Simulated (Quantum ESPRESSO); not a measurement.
# The (100) face of CsCl-type BaZn (slab Ba2Zn3): surface electronic structure, part 8 of 10

How far below the vacuum do the levels of the (100) face of CsCl-type BaZn (slab Ba2Zn3) lie, and where along the normal do they sit? Spin–orbit coupling is left out of the bands unless a step names it.

Quantum ESPRESSO 7.5; DFT, LDA, plane waves, ultrasoft GBRV pseudopotentials, scalar-relativistic.

So far, work function, upper face (eV): step 7 (planar potential and vacuum level) 4.08.

### 10. Before relaxation: self-consistent run

The unrelaxed cell shows how much of the result comes from relaxation.

scf.in reads:

```
&control
  calculation = 'scf'
  prefix = 'pes'
  outdir = './tmp'
  pseudo_dir = './pp'
  tprnfor = .true.
/
&system
  ibrav = 0
  nat = 5
  ntyp = 2
  ecutwfc = 40.0
  ecutrho = 200.0
  occupations = 'smearing'
  nbnd = 52
  smearing = 'fd'
  degauss = 0.00367
/
&electrons
  conv_thr = 3e-08
  mixing_beta = 0.3
  electron_maxstep = 120
  mixing_mode = 'local-TF'
/
ATOMIC_SPECIES
Zn 65.3800 zn_lda_v1.uspp.F.UPF
Ba 137.3270 ba_lda_v1.uspp.F.UPF
CELL_PARAMETERS angstrom
 4.078513340 0.000000000 0.000000000
 0.000000000 4.078513340 0.000000000
 0.000000000 0.000000000 21.157026680
ATOMIC_POSITIONS crystal
Zn 0.500000000 0.500000000 0.692773465
Ba 1.000000000 1.000000000 0.596386732
Zn 0.500000000 0.500000000 0.500000000
Ba 1.000000000 1.000000000 0.403613268
Zn 0.500000000 0.500000000 0.307226535
K_POINTS automatic
10 10 1 0 0 0
```

On the command line:

```sh
OMP_NUM_THREADS=1 mpirun -n 4 pw.x -nk 4 -in scf.in > scf.out
```

The program printed:

```text
[banner, memory and clock lines left out]
Program PWSCF v.7.5 starts

          URL

     Message from routine setup:
     using ibrav=0 with symmetry is DISCOURAGED, use correct ibrav instead

     G-vector sticks info

     bravais-lattice index     =            0
     lattice parameter (alat)  =       7.7073  a.u.
     unit-cell volume          =    2374.9529 (a.u.)^3
     number of atoms/cell      =            5
     number of atomic types    =            2
     number of electrons       =        80.00
     number of Kohn-Sham states=           52
     kinetic-energy cutoff     =      40.0000  Ry
     charge density cutoff     =     200.0000  Ry
     scf convergence threshold =      3.0E-08
     mixing beta               =       0.3000
     number of iterations used =            8  local-TF  mixing
     Exchange-correlation= SLA  PZ   NOGX NOGC
                           (   1   1   0   0   0   0   0)

     celldm(1)=   7.707273  celldm(2)=   0.000000  celldm(3)=   0.000000
     celldm(4)=   0.000000  celldm(5)=   0.000000  celldm(6)=   0.000000

     crystal axes: (cart. coord. in units of alat)
               a(1) = (   1.000000   0.000000   0.000000 )
               a(2) = (   0.000000   1.000000   0.000000 )
               a(3) = (   0.000000   0.000000   5.187436 )

     reciprocal axes: (cart. coord. in units 2 pi/alat)
               b(1) = (  1.000000  0.000000  0.000000 )
               b(2) = (  0.000000  1.000000  0.000000 )
               b(3) = (  0.000000  0.000000  0.192773 )

     PseudoPot. # 1 for Zn read from file:
     ./pp/zn_lda_v1.uspp.F.UPF
     Pseudo is Ultrasoft, Zval = 20.0
     Generated by new atomic code, or converted to UPF format
     Using radial grid of  943 points,  6 beta functions with:
                l(1) =   0
                l(2) =   0
                l(3) =   1
                l(4) =   1
                l(5) =   2
                l(6) =   2
     Q(r) pseudized with  8 coefficients,  rinner =    1.100   1.100   1.100
                                                       1.100   1.100

     PseudoPot. # 2 for Ba read from file:
     ./pp/ba_lda_v1.uspp.F.UPF
     Pseudo is Ultrasoft + core correction, Zval = 10.0
     Generated by new atomic code, or converted to UPF format
     Using radial grid of  907 points,  7 beta functions with:
                l(1) =   0
                l(2) =   0
                l(3) =   1
                l(4) =   1
                l(5) =   2
                l(6) =   2
                l(7) =   3
     Q(r) pseudized with  6 coefficients,  rinner =    1.700   1.700   1.700
                                                       1.700   1.700   1.700
                                                       1.700

     atomic species   valence    mass     pseudopotential
     Zn               20.00    65.38000     Zn( 1.00)
     Ba               10.00   137.32700     Ba( 1.00)

     16 Sym. Ops., with inversion, found

   Cartesian axes

     site n.     atom                  positions (alat units)
         1        Zn     tau(   1) = (   0.5000000   0.5000000   3.5937180  )
         2        Ba     tau(   2) = (   1.0000000   1.0000000   3.0937180  )
         3        Zn     tau(   3) = (   0.5000000   0.5000000   2.5937180  )
         4        Ba     tau(   4) = (   1.0000000   1.0000000   2.0937180  )
         5        Zn     tau(   5) = (   0.5000000   0.5000000   1.5937180  )

     number of k points=    21  Fermi-Dirac smearing, width (Ry)=  0.0037
                       cart. coord. in units 2pi/alat
        k(    1) = (   0.0000000   0.0000000   0.0000000), wk =   0.0200000
        k(    2) = (   0.0000000   0.1000000   0.0000000), wk =   0.0800000
        k(    3) = (   0.0000000   0.2000000   0.0000000), wk =   0.0800000
        k(    4) = (   0.0000000   0.3000000   0.0000000), wk =   0.0800000
        k(    5) = (   0.0000000   0.4000000   0.0000000), wk =   0.0800000
        k(    6) = (   0.0000000  -0.5000000   0.0000000), wk =   0.0400000
        k(    7) = (   0.1000000   0.1000000   0.0000000), wk =   0.0800000
        k(    8) = (   0.1000000   0.2000000   0.0000000), wk =   0.1600000
        k(    9) = (   0.1000000   0.3000000   0.0000000), wk =   0.1600000
        k(   10) = (   0.1000000   0.4000000   0.0000000), wk =   0.1600000
        k(   11) = (   0.1000000  -0.5000000   0.0000000), wk =   0.0800000
        k(   12) = (   0.2000000   0.2000000   0.0000000), wk =   0.0800000
        k(   13) = (   0.2000000   0.3000000   0.0000000), wk =   0.1600000
        k(   14) = (   0.2000000   0.4000000   0.0000000), wk =   0.1600000
        k(   15) = (   0.2000000  -0.5000000   0.0000000), wk =   0.0800000
        k(   16) = (   0.3000000   0.3000000   0.0000000), wk =   0.0800000
        k(   17) = (   0.3000000   0.4000000   0.0000000), wk =   0.1600000
        k(   18) = (   0.3000000  -0.5000000   0.0000000), wk =   0.0800000
        k(   19) = (   0.4000000   0.4000000   0.0000000), wk =   0.0800000
        k(   20) = (   0.4000000  -0.5000000   0.0000000), wk =   0.0800000
        k(   21) = (  -0.5000000  -0.5000000   0.0000000), wk =   0.0200000

     Dense  grid:   113575 G-vectors     FFT dimensions: (  36,  36, 180)

     Smooth grid:    81133 G-vectors     FFT dimensions: (  32,  32, 162)

     Initial potential from superposition of free atoms

     starting charge      79.9743, renormalised to      80.0000

     negative rho (up, down):  1.976E-01 0.000E+00
     Starting wfcs are   65 randomized atomic wfcs

     per-process dynamical memory:   126.9 Mb

     Self-consistent Calculation

     iteration #  1     ecut=    40.00 Ry     beta= 0.30
     Davidson diagonalization with overlap
     ethr =  1.00E-02,  avg # of iterations =  3.0

     Threshold (ethr) on eigenvalues was too large:
     Diagonalizing with lowered threshold

     Davidson diagonalization with overlap
     ethr =  8.74E-04,  avg # of iterations =  1.9

     negative rho (up, down):  1.923E-01 0.000E+00

     total energy              =   -1524.33665306 Ry
     estimated scf accuracy    <       0.71457327 Ry

     iteration #  2     ecut=    40.00 Ry     beta= 0.30
     Davidson diagonalization with overlap
     ethr =  8.93E-04,  avg # of iterations =  1.1

     negative rho (up, down):  1.762E-01 0.000E+00

     total energy              =   -1524.23308678 Ry
     estimated scf accuracy    <       0.47051249 Ry

     iteration #  3     ecut=    40.00 Ry     beta= 0.30
     Davidson diagonalization with overlap
     ethr =  5.88E-04,  avg # of iterations =  3.0

     negative rho (up, down):  1.810E-01 0.000E+00

[...]
ethr =  1.25E-09,  avg # of iterations =  1.6

     negative rho (up, down):  1.811E-01 0.000E+00

     total energy              =   -1524.28156182 Ry
     estimated scf accuracy    <       0.00000022 Ry

     iteration # 16     ecut=    40.00 Ry     beta= 0.30
     Davidson diagonalization with overlap
     ethr =  2.74E-10,  avg # of iterations =  2.0

     negative rho (up, down):  1.811E-01 0.000E+00

     total energy              =   -1524.28156184 Ry
     estimated scf accuracy    <       0.00000006 Ry

     iteration # 17     ecut=    40.00 Ry     beta= 0.30
     Davidson diagonalization with overlap
     ethr =  7.68E-11,  avg # of iterations =  2.0

     negative rho (up, down):  1.811E-01 0.000E+00

     End of self-consistent calculation

          k = 0.0000 0.0000 0.0000 ( 10089 PWs)   bands (ev):

  -123.7943-123.7943-123.5060 -78.4259 -78.4259 -78.4166 -78.4166 -78.4166
   -78.4166 -78.1249 -78.1249 -78.1179 -26.8054 -26.7836 -12.1921 -11.8740
   -11.7080 -11.7080 -11.6798 -11.6798  -5.6187  -5.6185  -5.6010  -5.5976
    -5.5703  -5.5703  -5.5702  -5.5702  -5.5581  -5.5581  -5.3273  -5.2844
    -5.2686  -5.2649  -5.2649  -3.4935  -2.8250  -1.9322   0.4724   1.6369
     2.1526   2.4143   3.6290   3.6290   3.8084   3.9341   4.6515   4.6515
     5.2770   5.4727   5.4727   5.6724

          k = 0.0000 0.1000 0.0000 ( 10147 PWs)   bands (ev):

  -123.7943-123.7943-123.5060 -78.4259 -78.4259 -78.4166 -78.4166 -78.4166
   -78.4166 -78.1249 -78.1249 -78.1179 -26.8012 -26.7796 -12.1817 -11.8670
   -11.7738 -11.7411 -11.7024 -11.6740  -5.6146  -5.6145  -5.5983  -5.5952
    -5.5732  -5.5727  -5.5711  -5.5710  -5.5595  -5.5595  -5.3221  -5.2819
    -5.2703  -5.2686  -5.2661  -3.3708  -2.7358  -1.9283   0.5975   1.7057
     2.1918   2.4912   3.2738   3.7029   3.7182   3.9813   4.4956   4.6684
     4.9509   5.1110   5.4551   5.8770

          k = 0.0000 0.2000 0.0000 ( 10151 PWs)   bands (ev):

  -123.7943-123.7943-123.5060 -78.4259 -78.4259 -78.4166 -78.4166 -78.4166
   -78.4166 -78.1249 -78.1249 -78.1179 -26.7903 -26.7689 -12.1542 -11.9396
   -11.9005 -11.8444 -11.6877 -11.6587  -5.6091  -5.6082  -5.5869  -5.5849
    -5.5800  -5.5790  -5.5732  -5.5732  -5.5632  -5.5632  -5.3117  -5.2773
    -5.2745  -5.2724  -5.2693  -3.0292  -2.4950  -1.9237   0.9301   1.8174
     2.1024   2.4936   2.9126   3.3798   3.8421   3.8928   4.3305   4.5566
     4.6438   4.7719   5.6906   5.8073

          k = 0.0000 0.3000 0.0000 ( 10134 PWs)   bands (ev):

  -123.7943-123.7943-123.5060 -78.4259 -78.4259 -78.4166 -78.4166 -78.4166
   -78.4166 -78.1249 -78.1249 -78.1179 -26.7767 -26.7557 -12.1375 -12.1154
[...]
4.4592   5.2971   5.7517   5.9790

          k = 0.0000 0.4000 0.0000 ( 10176 PWs)   bands (ev):

  -123.7944-123.7943-123.5060 -78.4259 -78.4259 -78.4166 -78.4166 -78.4166
[...]
4.8664   5.9449   6.0311   6.4867

          k = 0.0000-0.5000 0.0000 ( 10152 PWs)   bands (ev):

  -123.7944-123.7943-123.5060 -78.4259 -78.4259 -78.4166 -78.4166 -78.4166
[...]
5.1603   6.0735   6.2222   6.4656

          k = 0.1000 0.1000 0.0000 ( 10129 PWs)   bands (ev):

  -123.7943-123.7943-123.5060 -78.4259 -78.4259 -78.4166 -78.4166 -78.4166
[...]
4.5395   5.3978   5.4528   5.5796

          k = 0.1000 0.2000 0.0000 ( 10133 PWs)   bands (ev):

  -123.7943-123.7943-123.5060 -78.4259 -78.4259 -78.4166 -78.4166 -78.4166
[...]
4.4427   5.1612   5.3093   5.7320

          k = 0.1000 0.3000 0.0000 ( 10151 PWs)   bands (ev):

  -123.7943-123.7943-123.5060 -78.4259 -78.4259 -78.4166 -78.4166 -78.4166
[...]
4.4613   5.3414   5.5094   5.9799

          k = 0.1000 0.4000 0.0000 ( 10168 PWs)   bands (ev):

  -123.7944-123.7944-123.5060 -78.4259 -78.4259 -78.4166 -78.4166 -78.4166
[...]
4.7115   5.5457   5.7682   6.2439

          k = 0.1000-0.5000 0.0000 ( 10172 PWs)   bands (ev):

  -123.7944-123.7944-123.5060 -78.4259 -78.4259 -78.4166 -78.4166 -78.4166
[...]
5.1337   5.2364   5.7033   6.7494

          k = 0.2000 0.2000 0.0000 ( 10107 PWs)   bands (ev):

  -123.7943-123.7943-123.5060 -78.4259 -78.4259 -78.4166 -78.4166 -78.4166
[...]
4.5848   5.0113   5.3509   5.6566

          k = 0.2000 0.3000 0.0000 ( 10141 PWs)   bands (ev):

  -123.7944-123.7943-123.5060 -78.4259 -78.4259 -78.4166 -78.4166 -78.4166
[...]
4.2114   4.9413   5.5076   6.0434

          k = 0.2000 0.4000 0.0000 ( 10163 PWs)   bands (ev):

  -123.7944-123.7944-123.5061 -78.4259 -78.4259 -78.4166 -78.4166 -78.4166
[...]
4.2088   5.2434   5.4604   6.2524

          k = 0.2000-0.5000 0.0000 ( 10152 PWs)   bands (ev):

  -123.7944-123.7944-123.5061 -78.4259 -78.4259 -78.4166 -78.4166 -78.4166
[...]
4.6207   5.1871   5.1900   6.1470

          k = 0.3000 0.3000 0.0000 ( 10141 PWs)   bands (ev):

  -123.7944-123.7944-123.5061 -78.4259 -78.4259 -78.4166 -78.4166 -78.4166
[...]
4.6784   4.7762   5.6793   5.8434

          k = 0.3000 0.4000 0.0000 ( 10160 PWs)   bands (ev):

  -123.7944-123.7944-123.5061 -78.4259 -78.4259 -78.4166 -78.4166 -78.4166
[...]
4.6798   5.3012   5.6188   6.0208

          k = 0.3000-0.5000 0.0000 ( 10156 PWs)   bands (ev):

  -123.7944-123.7944-123.5061 -78.4259 -78.4259 -78.4167 -78.4167 -78.4166
[...]
4.7000   4.9068   5.4656   6.3002

          k = 0.4000 0.4000 0.0000 ( 10107 PWs)   bands (ev):

  -123.7944-123.7944-123.5061 -78.4259 -78.4259 -78.4167 -78.4167 -78.4166
[...]
5.3859   5.5975   5.9502   5.9627

          k = 0.4000-0.5000 0.0000 ( 10134 PWs)   bands (ev):

  -123.7944-123.7944-123.5061 -78.4259 -78.4259 -78.4167 -78.4167 -78.4167
[...]
-5.5873  -5.5871  -5.5677  -5.5644  -5.5253  -5.5253  -5.2970  -5.2821
    -5.2818  -5.2501  -5.2182  -1.9239  -1.3585  -0.7161   0.8996   1.2804
     1.4044   1.7888   2.1119   2.4636   2.5664   3.6410   3.9140   4.9146
     5.1416   5.6555   6.1348   6.2897

          k =-0.5000-0.5000 0.0000 ( 10140 PWs)   bands (ev):

  -123.7944-123.7944-123.5061 -78.4259 -78.4259 -78.4167 -78.4167 -78.4167
   -78.4167 -78.1249 -78.1249 -78.1179 -26.7194 -26.6992 -12.2197 -12.2197
   -12.1779 -12.1779 -11.9989 -11.7261  -5.5964  -5.5933  -5.5878  -5.5878
    -5.5877  -5.5877  -5.5674  -5.5636  -5.5205  -5.5205  -5.2977  -5.2816
    -5.2816  -5.2489  -5.2129  -1.9599  -1.3355  -0.3570   0.8050   0.8050
     1.7723   1.8195   1.8195   2.5778   2.5778   3.2735   3.7206   5.0118
     5.6520   5.8613   5.8613   6.5730

     the Fermi energy is     1.6468 ev

!    total energy              =   -1524.28156185 Ry
     estimated scf accuracy    <          5.9E-09 Ry
     smearing contrib. (-TS)   =      -0.00307099 Ry
     internal energy E=F+TS    =   -1524.27849086 Ry

     The total energy is F=E-TS. E is the sum of the following terms:
     one-electron contribution =   -3694.76611469 Ry
     hartree contribution      =    1845.28452157 Ry
     xc contribution           =    -179.46157249 Ry
     ewald contribution        =     504.66467475 Ry

     convergence has been achieved in  17 iterations

     negative rho (up, down):  1.811E-01 0.000E+00

     Forces acting on atoms (cartesian axes, Ry/au):

     atom    1 type  1   force =     0.00000000    0.00000000   -0.01463522
     atom    2 type  2   force =     0.00000000    0.00000000    0.00373256
     atom    3 type  1   force =     0.00000000    0.00000000    0.00000000
     atom    4 type  2   force =     0.00000000    0.00000000   -0.00373256
     atom    5 type  1   force =     0.00000000    0.00000000    0.01463522

     Total force =     0.021360     Total SCF correction =     0.000470

     XML data file, charge density, pseudopotentials, collected wavefunctions

                                        0.00s GPU  (     560 calls)
```

It took 76 s on 4 MPI ranks of Intel Xeon 6975P-C (Granite Rapids), shared host; 5.1 min of CPU time.

This step gave:

```yaml
free_energy: -20738.9072 eV
fermi_energy: 1.647 eV
```

### 11. Before relaxation: planar potential

pp.x writes the bare plus Hartree potential and average.x takes its planar mean, whose flat part in the vacuum is the vacuum level.

pp.in reads:

```
&inputpp
  prefix = 'pes'
  outdir = './tmp'
  filplot = 'v.dat'
  plot_num = 11
/
```

average.in reads:

```
1
v.dat
1.0
400
3
3.779
```

On the command line:

```sh
OMP_NUM_THREADS=1 pp.x -in pp.in > pp.out
OMP_NUM_THREADS=1 average.x < average.in > average.out
```

The program printed:

```text
[banner, memory and clock lines left out]
Program POST-PROC v.7.5 starts

          URL

     ./tmp/pes.save/

     IMPORTANT: XC functional enforced from input :
     Exchange-correlation= PZ
                           (   1   1   0   0   0   0   0)
     Any further DFT definition will be discarded
     Please, verify this is what you really want

     G-vector sticks info

     negative rho (up, down):  1.811E-01 0.000E+00

     Calling punch_plot, plot_num =  11
     Writing data to file  v.dat
     Message from routine chdens:
     namelist plot not found or invalid, exiting
```

Elapsed: 3.6 s, on 1 MPI rank.

This step gave:

```yaml
work_function_upper_face: 3.826 eV
work_function_lower_face: 3.826 eV
```

From the Fermi level. Table of planar mean, electrostatic potential by z:

```tsv
z (Å)	planar mean, electrostatic potential (eV)
0.0	3.83
0.5	3.83
1.0	3.83
1.5	3.83
2.0	3.83
2.5	3.82
3.0	3.82
3.5	3.81
4.0	3.79
4.5	3.70
5.0	3.40
5.5	2.42
6.0	-1.02
6.5	-3.93
7.0	-2.33
7.5	-1.55
8.0	-4.61
8.5	-6.01
9.0	-4.79
9.5	-1.51
10.0	-1.45
10.5	-3.78
11.0	-2.40
11.5	-0.831
12.0	-3.83
12.5	-5.91
13.0	-5.36
13.5	-2.38
14.0	-1.51
14.5	-3.86
15.0	-2.38
15.5	1.74
16.0	3.21
16.5	3.64
17.0	3.77
17.5	3.81
18.0	3.82
18.5	3.82
19.0	3.83
19.5	3.83
20.0	3.83
20.5	3.83
21.0	3.83
```

For the work function, upper face, step 7 gave 4.08 eV; this run, with n bands 52, gives 3.83 eV (-6 %).

[end of part 8 of 10]

[Logs are printed without paths, hosts, clocks, repeated set-up lines and the standing remarks that a program may print on its own settings, such as how far it seeks lower states.]

[Hosts, paths, dates, database ids (printed as entryN), source tags and the programs' standing remarks are cut or masked in the printed files.]

[Maps of the electrostatic potential energy from the unnamed code leave out the sawtooth potential of an applied field or a dipole correction, so their vacuum need not be flat; work functions include it.]
